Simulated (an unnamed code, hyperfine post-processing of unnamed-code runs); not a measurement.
# LiVPO4F: paramagnetic NMR shifts, part 2 of 2

Aim: the shifts that the unpaired electrons of V give to the NMR lines of 7Li, 31P and 19F in LiVPO4F at 340 K.

What was measured: 7Li shift 111 ppm at 330 K, in “Multinuclear NMR Studies of Ion Mobility Pathways in Cathode Materials for Lithium Ion Batteries” (Davis, Ph.D. Thesis, McMaster University, 2011).

DFT, PBEsol+U, plane-wave PAW, default files, collinear spin, scalar-relativistic.

So far. Step 2 (All moments parallel): Spin density in the ac plane at fractional y = 0.343, with atoms of P and O and Li within 0.2 Å of it.

### Step 3. Reversing single moments

Above the ordering point the moments are not free: their couplings set the Weiss constant, which scales every shift. Reversing one ion measures these couplings, and shows at once how much of each shift that ion sends.

File input.yaml:

```yaml
crystal:
  lattice:
    - [5.2377348275, 0.0, 0.0]
    - [-0.7322714658, 5.3414430468, 0.0]
    - [-2.3864864848, -2.5055003308, 6.5718911137]
  atoms:
    - { symbol: V, position: [0.0, 0.0, 0.5], spin: -1.6 }
    - { symbol: V, position: [0.0, 0.0, 0.0], spin: 1.5 }
    - { symbol: P, position: [0.6768476624, 0.3558326586, 0.2359162574] }
    - { symbol: P, position: [0.3231523376, 0.6441673414, 0.7640837426] }
    - { symbol: F, position: [0.8757805424, 0.0743185564, 0.7390774541] }
    - { symbol: F, position: [0.1242194576, 0.9256814436, 0.2609225459] }
    - { symbol: O, position: [0.8609780094, 0.3252834967, 0.1046934819] }
    - { symbol: O, position: [0.1390219906, 0.6747165033, 0.8953065181] }
    - { symbol: O, position: [0.2492466945, 0.792063869, 0.6144116715] }
    - { symbol: O, position: [0.7507533055, 0.207936131, 0.3855883285] }
    - { symbol: O, position: [0.6356766287, 0.7490213756, 0.9090382391] }
    - { symbol: O, position: [0.3643233713, 0.2509786244, 0.0909617609] }
    - { symbol: O, position: [0.7006233304, 0.6565078396, 0.343309669] }
    - { symbol: O, position: [0.2993766696, 0.3434921604, 0.656690331] }
    - { symbol: Li, position: [0.7225726578, 0.3768195002, 0.8161199301] }
    - { symbol: Li, position: [0.2774273422, 0.6231804998, 0.1838800699] }
magnetization:
  spin_polarized: true
kpoints:
  mp_grid: { grid: [5, 5, 4] }
scf:
  lower_state_search: "off"
  occupations: { method: fermi_dirac, width: 0.02 }
hamiltonian:
  xc: pbesol
  hubbard: [{ species: V, l: d, u_eff: 3.25 }]
output:
  efg:
    contact_densities: true
    quadrupole_moments_barn: { V: -0.052, O: -0.02558, Li: -0.0401 }
  forces: false
```

Started as:

```bash
$ dft run input.yaml --threads 4 --pin off --max-ram 8192MiB --backend cpu --events-out ev --progress --plain --runs-dir out
```

The program printed:

```text
[a pick of lines, long numbers rounded; other set-up, energy and force rows are left out]
[...]
atom   1  V  V_zz =    -6.474362   η = 0.5175   by run symmetry: allowed   C_q = +8.1406 MHz
[...]
atom   2  V  V_zz =    +6.924051   η = 0.9346   by run symmetry: allowed   C_q = -8.7060 MHz
[...]
atom   3  P  V_zz =    -1.228409   η = 0.1431   by run symmetry: allowed
[...]
atom   4  P  V_zz =    -1.228409   η = 0.1431   by run symmetry: allowed
[...]
atom   5  F  V_zz =    +8.470866   η = 0.7123   by run symmetry: allowed
[...]
atom   6  F  V_zz =    +8.470866   η = 0.7123   by run symmetry: allowed
[...]
atom   7  O  V_zz =    +8.930731   η = 0.2394   by run symmetry: allowed   C_q = -5.5239 MHz
[...]
atom   8  O  V_zz =    +8.930731   η = 0.2394   by run symmetry: allowed   C_q = -5.5239 MHz
[...]
atom   9  O  V_zz =    +9.770198   η = 0.0547   by run symmetry: allowed   C_q = -6.0431 MHz
[...]
atom  10  O  V_zz =    +9.770198   η = 0.0547   by run symmetry: allowed   C_q = -6.0431 MHz
[...]
atom  11  O  V_zz =    +9.576055   η = 0.1011   by run symmetry: allowed   C_q = -5.9230 MHz
[...]
atom  12  O  V_zz =    +9.576055   η = 0.1011   by run symmetry: allowed   C_q = -5.9230 MHz
[...]
atom  13  O  V_zz =    +9.467743   η = 0.3023   by run symmetry: allowed   C_q = -5.8560 MHz
[...]
atom  14  O  V_zz =    +9.467743   η = 0.3023   by run symmetry: allowed   C_q = -5.8560 MHz
[...]
atom  15  Li V_zz =    +0.112188   η = 0.8333   by run symmetry: allowed   C_q = -0.1088 MHz
[...]
atom  16  Li V_zz =    +0.112188   η = 0.8333   by run symmetry: allowed   C_q = -0.1088 MHz
[...]
Occupation matrices written to <dir>
```

Wall time 51 s (4 threads of Arm Neoverse V2, shared host); peak memory 1.5 GiB.

The parallel state has -13754.0116 eV at zero smearing. Each flip reverses one ion with all its periodic images. It gives an energy and, by half the change of the contact field, the share of that set of ions in each shift at 340 K (ppm; atoms of one site can get unlike shares):

```
atom reversed  energy (eV)  change (meV)   Li     P      F   O(1)   O(2)   O(3)   O(4)
           V1  -13754.0058           5.8   51  2140  -1040    493  -2690   -104  -2010
           V2  -13754.0058           5.8  127  3020   -698  -1510    306  -2220   -105
```

In mean-field theory Θ = ΔE (S + 1) / (6 S k_B), as a plain mean over the flips, not weighted by how often each ion occurs: Θ = 22 K. Couplings between an ion and its own images are missing, but in this cell they lie beyond the nearest magnetic neighbours. Θ = 0 is used for the shifts.

### Step 4. Cost against result

Spin transfer to the ligands hangs on how far the functional delocalises the open shell, so other levels show how much the fields depend on it.

Contact fields (T) with all moments parallel; times on 4 threads of Arm Neoverse V2, shared host. Each level takes the cutoff that its files ask for.

```
              level  moment (μB)     time      Li     P       F    O(1)    O(2)    O(3)
PBEsol +U V 3.25 eV         4.00     66 s  0.0676  1.96  -0.658  -0.385  -0.905  -0.883
   r2SCAN +U V 1 eV         4.00   12 min  0.0581  2.20   0.438  0.0526  -0.373  -0.376
             r2SCAN         4.00  2.3 min  0.0623  2.46   0.493   0.144  -0.287  -0.294
```

### Step 5. Shifts at temperature

The shift is δ = B · g μB (S + 1) / (3 k_B (T − Θ)) with g = 2; at 340 K and Θ = 0 K one tesla gives 2634 ppm. The anisotropy is a sum over point dipoles on the V ions, scaled alike; on atoms bound to V, spin in their own p shell adds an anisotropy that this leaves out.

```
site  nucleus  δ_iso (ppm)  with the calculated Θ  reduced anisotropy (ppm)  asymmetry
  Li      7Li          178                    191                       266       0.57
   P      31P         5160                   5530                      -191       0.55
   F      19F        -1730                  -1860                      1720       0.34
O(1)      17O        -1010                  -1090                      1130       0.12
O(2)      17O        -2380                  -2550                      1140       0.09
O(3)      17O        -2330                  -2490                      1220       0.03
O(4)      17O        -2110                  -2260                      1170       0.01
```

The reduced anisotropy is δ_zz − δ_iso, with zz the principal value farthest from δ_iso. The Weiss constant adds its own doubt: exchange couplings from semilocal functionals with a U can miss even their sign, and a Θ lower by 100 K would lower every shift by 23 %.

19F MAS at 7.05 T (282.5 MHz), 60 kHz, 340 K; contact and dipolar shift alone, no orbital or quadrupolar part; lines under 1.5 % of the strongest are left out. Lines of the NMR spectrum (strongest = 100):

```
position (ppm)     label  intensity
       -3220.8      F -7        2.4
       -3008.5      F -6        9.1
       -2796.1      F -5         27
       -2583.8      F -4         63
       -2371.4      F -3        100
       -2159.1      F -2         80
       -1946.7      F -1         65
       -1734.4  F centre         35
       -1522.0      F +1         42
       -1309.7      F +2         42
       -1097.3      F +3         28
        -884.9      F +4         31
        -672.6      F +5         39
        -460.2      F +6         33
        -247.9      F +7         20
         -35.5      F +8        9.4
         176.8      F +9        3.6
```

17O MAS at 7.05 T (40.7 MHz), 60 kHz, 340 K; contact and dipolar shift alone, no orbital or quadrupolar part; lines under 1.5 % of the strongest are left out. Lines of the NMR spectrum (strongest = 100):

```
position (ppm)        label  intensity
       -3858.7      O(2) -1        4.6
       -3800.3      O(3) -1        5.2
       -3588.5      O(4) -1        4.8
       -2487.9      O(1) -1        4.5
       -2384.8  O(2) centre        100
       -2326.4  O(3) centre         99
       -2114.6  O(4) centre         99
       -1014.0  O(1) centre        100
        -910.9      O(2) +1        3.7
        -852.5      O(3) +1        4.1
        -640.7      O(4) +1        3.8
         459.9      O(1) +1        3.6
```

### Step 6. Against experiment

```
       quantity  T (K)  measured  calculated
7Li shift (ppm)    330       111         183
```

Shifts are scaled to the temperature of each measurement with the Curie law, as no Θ is at hand. Measured shifts also hold the orbital part, which is left out here.

### Step 7. Summary of results

```
spin of V                                    : 1.00
Weiss constant, mean field (rough, not used) : 22 K
7Li contact shift at 340 K, Θ = 0 K          : 178 ppm
31P contact shift at 340 K, Θ = 0 K          : 5160 ppm
19F contact shift at 340 K, Θ = 0 K          : -1730 ppm
17O contact shift at 340 K, Θ = 0 K          : -1010, -2380, -2330, -2110 ppm
```

**Reading.** At 340 K the V moments shift 7Li on Li by 178 ppm, 31P on P by 5160 ppm, 19F on F by -1730 ppm, 17O on O(1) by -1010 ppm, 17O on O(2) by -2380 ppm and 17O on O(3) by -2330 ppm, scaled with a pure Curie law. No measured Weiss constant is at hand, and the one from single flips is too rough to scale with, so the shifts are given for a pure Curie law; each 30 K of Θ would move them by about 9 %. The calculated Θ of 22 K would multiply them by 1.07. Over the levels shown that keep the moment, the field at Li runs from 0.0581 T (r2SCAN +U V 1 eV) to 0.0676 T (PBEsol +U V 3.25 eV); among the sites in the table it changes sign at F and O(1). On F and O(1) the levels differ even in sign, so neither size nor sign of that shift is settled. 2 further runs of this session (trial settings, or flips that did not finish) are not shown. All this holds only well above the ordering temperature and the strongest exchange, neither of which is computed. The orbital (chemical) shift and the pseudocontact shift from g anisotropy are not included. The moment is taken as spin only; V in this state can carry an orbital part, which tends to lower the real effective moment. For anions bound to the magnetic ion the point-dipole anisotropy lacks the spin in their own p orbitals, and their lines are broad and relax fast. The dipole sum is for a spherical crystallite; bulk susceptibility, which broadens real lines, and quadrupolar couplings are left out.

[Logs are printed without paths, hosts, clocks, repeated set-up lines and the standing remarks that a program may print on its own settings, such as how far it seeks lower states.]

[Hosts, paths, dates, database ids (printed as entryN), source tags and the programs' standing remarks are cut or masked in the printed files.]
